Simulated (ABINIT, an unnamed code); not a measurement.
# SrTiO3 (Tausonite): Bethe-Salpeter spectra with ABINIT, part 2 of 3

Aim: follow the lowest exciton of SrTiO3 (Tausonite) as the mesh is refined.

ABINIT 10.8.3 and the unnamed code; PBE and many-body steps on it, plane waves. Known limits of the many-body steps: not at the basis limit; no spin-orbit coupling; coarse k mesh; bindings not settled in the k mesh.

So far. Step 4 (Self-energy, 4×4×4 mesh, 135 bands, screening to 149.7 …): The gap on the mesh goes from 1.91 eV to 3.48 eV, a correction of +1.57 eV. Step 6 (Dielectric constant by perturbation theory): The field response gives a mean ε∞ of 6.24, which the model screening below takes as its input.

### Step 7. Model screening

This step: ABINIT 10.8.3; Bethe-Salpeter equation on PBE with a scissors shift, plane waves, norm-conserving pseudopotentials.

The input, run.abi:

```
acell 3*1.0 Angstrom
rprim 
  3.905280000000 0.000000000000 0.000000000000
  0.000000000000 3.905280000000 0.000000000000
  0.000000000000 0.000000000000 3.905280000000
ntypat 3
znucl 38 22 8
natom 5
typat 1 2 3 3 3
xred 
  0.500000000000 0.500000000000 0.500000000000
  0.000000000000 0.000000000000 0.000000000000
  0.500000000000 0.000000000000 0.000000000000
  0.000000000000 0.500000000000 0.000000000000
  0.000000000000 0.000000000000 0.500000000000
pp_dirpath "pseudos"
pseudos "Sr.upf, Ti.upf, O.upf"
ecut 38
ngkpt 4 4 4
nshiftk 1
shiftk 0 0 0
kptopt 1
chksymbreak 0
istwfk *1
occopt 1
irdwfk 1
optdriver 99
bs_calctype 1
mbpt_sciss 1.573 eV
bs_loband 15
nband 26
bs_exchange_term 1
bs_coulomb_term 21
bs_coupling 0
bs_algorithm 2
bs_freq_mesh 0 10 0.1 eV
zcut 0.15 eV
ecuteps 4
ecutwfn 19
inclvkb 2
mdf_epsinf 6.24
irdden 1
bs_haydock_niter 300
bs_haydock_tol -0.02 0
indata_prefix "in"
outdata_prefix "out"
tmpdata_prefix "tmp"
```

The run is started by

```
> OMP_NUM_THREADS=1 mpirun -n 8 abinit run.abi > log
```

Numbers of over 12 decimals in the logs are rounded to 6 here.

What it wrote:

```text
.Version 10.8.3 of ABINIT. v10.8.2 released Aug 2026.

 Symmetries : space group Pm -3 m (#221); Bravais cP (primitive cubic)
[... echo of the input left out ...]
== DATASET  1 ==================================================================
-   mpi_nproc: 8, omp_nthreads: 1 (-1 if OMP is not activated)

--- !DatasetInfo
iteration_state: {dtset: 1, }
dimensions: {natom: 5, nkpt: 10, mband: 26, nsppol: 1, nspinor: 1, nspden: 1, mpw: 1622, }
cutoff_energies: {ecut:  19.0, pawecutdg:  -1.0, }
electrons: {nelect:   4.00000000E+01, charge:   0.00000000E+00, occopt:   1.00000000E+00, tsmear:   1.00000000E-02, }

 Exciton: Calculation of dielectric properties by solving the Bethe-Salpeter equation
 in frequency domain and reciprocal space on a transitions basis set.
 Based on a program developed by L. Reining, V. Olevano, F. Sottile,
 S. Albrecht, and G. Onida. Incorporated in ABINIT by M. Giantomassi.

.Using double precision arithmetic ; gwpc =  8

[... cell and pseudopotentials left out ...]
--------------------------------------------------------------------------------

 ==== K-mesh for the wavefunctions ====
 Number of points in the irreducible wedge :    10
[... list of points left out ...]
 Together with 48 symmetry operations and time-reversal symmetry
 yields    64 points in the full Brillouin Zone.

 ==== Q-mesh for the screening function ====
 Number of points in the irreducible wedge :    10
[... list of points left out ...]
 Together with 48 symmetry operations and time-reversal symmetry
 yields    64 points in the full Brillouin Zone.

 vcoul_init : cutoff-mode = AUXILIARY_FUNCTION
 q-points for optical limit:   1
     1)      0.000010    0.000020    0.000030
 setmesh: FFT mesh size selected  =    24x   24x   24
[...]
q = (  0.000000  0.000000  1.174549) [r.l.u.]
 q = (  1.174549  0.000000  0.000000) [r.l.u.]
 q = (  0.000000  1.174549  0.000000) [r.l.u.]
 q = (  0.000000  0.000000  1.174549) [r.l.u.]
 Number of electrons calculated from density =   39.9718; Expected =   40.0000
 average of density, n =  0.099449
 r_s =    1.3390
 omega_plasma =   30.4198 [eV]

. Writing resonant excitonic Hamiltonian on file out_BSR; file size=   0.04 [Gb].
 Writing KS-RPA macroscopic dielectric function without local fields to file: out_RPA_NLF_MDF
 Writing GW-RPA macroscopic dielectric function without local fields to file: out_GW_NLF_MDF
 >>> Haydock algorithm converged twice within haydock_tol=  -2.00E-02 after less than 100 iterations.
 >>> Haydock algorithm converged twice within haydock_tol=  -2.00E-02 after less than 100 iterations.
 >>> Haydock algorithm converged twice within haydock_tol=  -2.00E-02 after less than 100 iterations.
 >>> Haydock algorithm converged twice within haydock_tol=  -2.00E-02 after less than 100 iterations.
 >>> Haydock algorithm converged twice within haydock_tol=  -2.00E-02 after less than 100 iterations.
 >>> Haydock algorithm converged twice within haydock_tol=  -2.00E-02 after less than 100 iterations.
 Writing EXC Macroscopic dielectric function to file: out_EXC_MDF

 Macroscopic dielectric function:
 omega [eV] <KS_RPA_nlf>  <GW_RPA_nlf>  <BSE>
   0.0000   5.0588   0.0000   3.9633   0.0000   4.4404   0.0000
   0.1000   5.0615   0.0083   3.9642   0.0027   4.4418   0.0043
   0.2000   5.0698   0.0168   3.9669   0.0054   4.4461   0.0087
[...]
0.8000   5.2469   0.0767   4.0215   0.0225   4.5351   0.0370
   0.9000   5.3015   0.0899   4.0375   0.0256   4.5614   0.0424

== END DATASET(S) ==============================================================
================================================================================

 -outvars: echo values of variables after computation  --------
           etotal      0.0000000000E+00
            nband          26
             nkpt          10
          spgroup         221
 [... the other variables as echoed above ...]

 Calculation completed.
```

Numbers from this step:

| Quantity | Value |
| --- | --- |
| direct gap of the transition levels | 3.836 eV |
| transitions in the window | 2304 |
| Coulomb term of one mesh cell | 0.4197 eV |

Mean over the three Cartesian directions of q; broadening 0.15 eV; transition window only. Limits: finite bands, cutoff and mesh; no spin-orbit coupling; coarse k mesh; exciton not shown settled in the k mesh. The ε₂ by photon energy; read off at these points:

```
photon energy (eV)     BSE  no electron-hole interaction  Kohn-Sham, no shift
              0.00       0                             0                    0
              0.30  0.0131                       0.00807               0.0254
              0.50  0.0221                        0.0136               0.0438
              0.80   0.037                        0.0225               0.0766
              1.10  0.0544                        0.0324                0.122
              1.40   0.076                        0.0439                0.194
              1.60  0.0941                        0.0530                0.277
              1.90   0.130                        0.0696                0.567
              2.20   0.186                        0.0917                 1.98
              2.40   0.244                         0.111                 2.95
              2.70   0.403                         0.154                 4.85
              3.00   0.849                         0.226                 3.45
              3.20    1.93                         0.313                 2.32
              3.50    4.71                         0.635                 1.56
              3.70    7.06                          1.41                 2.78
              3.80    5.79                          2.22                 3.78
              4.10    3.73                          4.92                 7.81
              4.30    3.72                          4.71                 8.33
              4.60    2.26                          3.53                 10.5
              4.90    6.59                          1.60                 6.86
              5.10    11.7                          1.64                 6.00
              5.40    8.20                          3.96                 2.47
              5.70    7.62                          7.64                 2.58
              5.80    9.00                          7.27                 2.99
              5.90    8.31                          8.90                 3.64
              6.20    4.20                          9.99                 5.33
              6.50    1.88                          6.90                 5.52
              6.80    2.33                          3.99                 2.02
              7.00    4.96                          2.36                 2.67
              7.10    7.27                          2.12                 2.72
              7.30    3.83                          2.70                 2.00
              7.60    3.13                          5.57                 1.68
              7.80    1.90                          5.21                 2.40
              8.10    1.98                          5.02                 3.08
              8.40    1.50                          2.01                 2.93
              8.60    1.57                          2.77                 1.73
              8.90    2.29                          1.98                0.865
              9.20    2.43                          1.70                0.876
              9.30    3.00                          2.01                 1.00
              9.50    2.39                          2.98                 1.09
              9.70    1.60                          3.19                 1.07
             10.00   0.710                          2.81                0.771
```

### Step 8. Empty states on the mesh, 6×6×6 mesh, 37 bands

This step: DFT, PBE, plane waves, norm-conserving pseudopotentials.

Changes to run.abi since step 7:

```diff
@@ -18,28 +18,15 @@
 ecut 38
-ngkpt 4 4 4
+ngkpt 6 6 6
 nshiftk 1
-shiftk 0 0 0
-kptopt 1
+shiftk 0.11 0.21 0.31
+kptopt 3
 chksymbreak 0
+iscf -2
+irdden 1
 istwfk *1
-occopt 1
-irdwfk 1
-optdriver 99
-bs_calctype 1
-mbpt_sciss 1.573 eV
-bs_loband 15
-nband 26
-bs_exchange_term 1
-bs_coulomb_term 21
-bs_coupling 0
-bs_algorithm 2
-bs_freq_mesh 0 10 0.1 eV
-zcut 0.15 eV
-ecuteps 4
-ecutwfn 19
-inclvkb 2
-mdf_epsinf 6.24
-irdden 1
-bs_haydock_niter 300
-bs_haydock_tol -0.02 0
+nband 37
+nbdbuf 4
+tolwfr 1e-09
+nstep 60
+prtvol 0
 indata_prefix "in"
```

What it wrote:

```text
.Version 10.8.3 of ABINIT. v10.8.2 released Aug 2026.

 Symmetries : space group Pm -3 m (#221); Bravais cP (primitive cubic)
[... echo of the input left out ...]
== DATASET  1 ==================================================================
-   mpi_nproc: 8, omp_nthreads: 1 (-1 if OMP is not activated)

--- !DatasetInfo
iteration_state: {dtset: 1, }
dimensions: {natom: 5, nkpt: 216, mband: 37, nsppol: 1, nspinor: 1, nspden: 1, mpw: 4536, }
cutoff_energies: {ecut:  38.0, pawecutdg:  -1.0, }
[...]
0.21182    0.23726    0.23940    0.24000    0.32611    0.32743    0.32808    0.41717
   0.41968    0.45774    0.45786    0.48762    0.56468    0.56554    0.56594    0.83559
   0.87257    0.87383    0.87913    1.00473    1.01445
 prteigrs : prtvol=0 or 1, do not print more k-points.

== END DATASET(S) ==============================================================
================================================================================

 -outvars: echo values of variables after computation  --------
            nband          37
             nkpt         216
          spgroup         221
 [... the other variables as echoed above ...]

 Calculation completed.
```

This step gave:

| Property | Result |
| --- | --- |
| gap | 1.963 eV |
| k of the valence top | -0.4817, -0.465, -0.4483 |
| k of the conduction bottom | 0.0183, 0.035, 0.0517 |
| least direct gap | 2.343 eV |
| k points computed | 216 |
| lowest point of the top converged band, above the valence top | 12.44 eV |

On this mesh the gap is 1.963 eV.

### Step 9. Denser, shifted k mesh (6×6×6)

This step: Bethe-Salpeter equation on PBE with a scissors shift, plane waves, norm-conserving pseudopotentials.

Changes to run.abi since step 8:

```diff
@@ -23,10 +23,23 @@
 chksymbreak 0
-iscf -2
+istwfk *1
+occopt 1
+irdwfk 1
+optdriver 99
+bs_calctype 1
+mbpt_sciss 1.573 eV
+bs_loband 16
+nband 26
+bs_exchange_term 1
+bs_coulomb_term 21
+bs_coupling 0
+bs_algorithm 2
+bs_freq_mesh 0 10 0.1 eV
+zcut 0.15 eV
+ecuteps 3
+ecutwfn 19
+inclvkb 2
+mdf_epsinf 6.24
 irdden 1
-istwfk *1
-nband 37
-nbdbuf 4
-tolwfr 1e-09
-nstep 60
-prtvol 0
+bs_haydock_niter 300
+bs_haydock_tol -0.02 0
 indata_prefix "in"
```

What it wrote:

```text
.Version 10.8.3 of ABINIT. v10.8.2 released Aug 2026.

 Symmetries : space group Pm -3 m (#221); Bravais cP (primitive cubic)
[... echo of the input left out ...]
== DATASET  1 ==================================================================
-   mpi_nproc: 8, omp_nthreads: 1 (-1 if OMP is not activated)

--- !DatasetInfo
iteration_state: {dtset: 1, }
dimensions: {natom: 5, nkpt: 216, mband: 26, nsppol: 1, nspinor: 1, nspden: 1, mpw: 1612, }
cutoff_energies: {ecut:  19.0, pawecutdg:  -1.0, }
electrons: {nelect:   4.00000000E+01, charge:   0.00000000E+00, occopt:   1.00000000E+00, tsmear:   1.00000000E-02, }

 Exciton: Calculation of dielectric properties by solving the Bethe-Salpeter equation
 in frequency domain and reciprocal space on a transitions basis set.
 Based on a program developed by L. Reining, V. Olevano, F. Sottile,
 S. Albrecht, and G. Onida. Incorporated in ABINIT by M. Giantomassi.

.Using double precision arithmetic ; gwpc =  8

[... cell and pseudopotentials left out ...]
--------------------------------------------------------------------------------

 ==== K-mesh for the wavefunctions ====
 Number of points in the irreducible wedge :   216
[... list of points left out ...]
 Together with 48 symmetry operations and time-reversal symmetry
 yields   216 points in the full Brillouin Zone.

 ==== Q-mesh for the screening function ====
 Number of points in the irreducible wedge :    20
[... list of points left out ...]
 Together with 48 symmetry operations and time-reversal symmetry
 yields   216 points in the full Brillouin Zone.

 vcoul_init : cutoff-mode = AUXILIARY_FUNCTION
 q-points for optical limit:   1
     1)      0.000010    0.000020    0.000030
 setmesh: FFT mesh size selected  =    24x   24x   24
[...]
q = (  1.174549  0.000000  0.000000) [r.l.u.]
 q = (  0.000000  1.174549  0.000000) [r.l.u.]
 q = (  0.000000  0.000000  1.174549) [r.l.u.]
 q = (  1.174549  0.000000  0.000000) [r.l.u.]
 q = (  0.000000  1.174549  0.000000) [r.l.u.]
 q = (  0.000000  0.000000  1.174549) [r.l.u.]
 Number of electrons calculated from density =   39.9719; Expected =   40.0000
 average of density, n =  0.099449
 r_s =    1.3390
 omega_plasma =   30.4198 [eV]

. Writing resonant excitonic Hamiltonian on file out_BSR; file size=   0.31 [Gb].
 Writing KS-RPA macroscopic dielectric function without local fields to file: out_RPA_NLF_MDF
 Writing GW-RPA macroscopic dielectric function without local fields to file: out_GW_NLF_MDF
 >>> Haydock algorithm converged twice within haydock_tol=  -2.00E-02 after 132 iterations.
 >>> Haydock algorithm converged twice within haydock_tol=  -2.00E-02 after 120 iterations.
 >>> Haydock algorithm converged twice within haydock_tol=  -2.00E-02 after 129 iterations.
 >>> Haydock algorithm converged twice within haydock_tol=  -2.00E-02 after 132 iterations.
 >>> Haydock algorithm converged twice within haydock_tol=  -2.00E-02 after 120 iterations.
 >>> Haydock algorithm converged twice within haydock_tol=  -2.00E-02 after 129 iterations.
 Writing EXC Macroscopic dielectric function to file: out_EXC_MDF

 Macroscopic dielectric function:
 omega [eV] <KS_RPA_nlf>  <GW_RPA_nlf>  <BSE>
   0.0000   4.3807   0.0000   3.5017   0.0000   3.9054   0.0000
   0.1000   4.3826   0.0059   3.5024   0.0021   3.9065   0.0033
   0.2000   4.3885   0.0119   3.5044   0.0042   3.9098   0.0067
[...]
0.8000   4.5121   0.0525   3.5471   0.0175   3.9784   0.0284
   0.9000   4.5494   0.0608   3.5595   0.0199   3.9986   0.0324

== END DATASET(S) ==============================================================
================================================================================

 -outvars: echo values of variables after computation  --------
           etotal      0.0000000000E+00
            nband          26
             nkpt         216
          spgroup         221
 [... the other variables as echoed above ...]

 Calculation completed.
```

Hardware: 8 MPI ranks.

This step gave:

| Quantity | Value |
| --- | --- |
| direct gap of the transition levels | 3.916 eV |
| transitions in the window | 6480 |
| Coulomb term of one mesh cell | 0.2798 eV |

### Step 10. Empty states on the mesh, 8×8×8 mesh, 37 bands

This step: DFT, PBE, plane waves, norm-conserving pseudopotentials.

Changes to run.abi since step 9:

```diff
@@ -18,3 +18,3 @@
 ecut 38
-ngkpt 6 6 6
+ngkpt 8 8 8
 nshiftk 1
@@ -23,23 +23,10 @@
 chksymbreak 0
+iscf -2
+irdden 1
 istwfk *1
-occopt 1
-irdwfk 1
-optdriver 99
-bs_calctype 1
-mbpt_sciss 1.573 eV
-bs_loband 16
-nband 26
-bs_exchange_term 1
-bs_coulomb_term 21
-bs_coupling 0
-bs_algorithm 2
-bs_freq_mesh 0 10 0.1 eV
-zcut 0.15 eV
-ecuteps 3
-ecutwfn 19
-inclvkb 2
-mdf_epsinf 6.24
-irdden 1
-bs_haydock_niter 300
-bs_haydock_tol -0.02 0
+nband 37
+nbdbuf 4
+tolwfr 1e-09
+nstep 60
+prtvol 0
 indata_prefix "in"
```

What it wrote:

```text
.Version 10.8.3 of ABINIT. v10.8.2 released Aug 2026.

 Symmetries : space group Pm -3 m (#221); Bravais cP (primitive cubic)
[... echo of the input left out ...]
== DATASET  1 ==================================================================
-   mpi_nproc: 8, omp_nthreads: 1 (-1 if OMP is not activated)

--- !DatasetInfo
iteration_state: {dtset: 1, }
dimensions: {natom: 5, nkpt: 512, mband: 37, nsppol: 1, nspinor: 1, nspden: 1, mpw: 4538, }
cutoff_energies: {ecut:  38.0, pawecutdg:  -1.0, }
[...]
0.21175    0.23904    0.24027    0.24062    0.32546    0.32621    0.32660    0.41655
   0.41798    0.45659    0.45666    0.48603    0.56461    0.56509    0.56532    0.83677
   0.87343    0.87414    0.87722    1.01202    1.01807
 prteigrs : prtvol=0 or 1, do not print more k-points.

== END DATASET(S) ==============================================================
================================================================================

 -outvars: echo values of variables after computation  --------
            nband          37
             nkpt         512
          spgroup         221
 [... the other variables as echoed above ...]

 Calculation completed.
```

Numbers from this step:

* gap: 1.939 eV
* k of the valence top: -0.4862, -0.4737, -0.4612
* k of the conduction bottom: 0.0138, 0.0263, 0.0388
* least direct gap: 2.309 eV
* k points computed: 512
* lowest point of the top converged band, above the valence top: 12.33 eV

On this mesh the gap is 1.939 eV.

[end of part 2 of 3]

[Paths, hosts, dates, memory and timing lines, banners, echoed tables and standing remarks are left out of the program output.]

[Logs are printed without paths, hosts, clocks, repeated set-up lines and the standing remarks that a program may print on its own settings, such as how far it seeks lower states.]

[Runs of the session that timed out or met a known fault of the program may be left out.]

[Hosts, paths, dates, database ids (printed as entryN), source tags and the programs' standing remarks are cut or masked in the printed files.]

[G0W0 gaps are taken among the corrected bands and points alone; a level outside them can change the order at an edge.]

[Where the unnamed code stands beside ABINIT at settings called matched, ABINIT's density can come from a denser mesh and the files from another edition; pairs whose starting gaps differed by over 0.03 eV were left out, so agreement reads better than it is.]
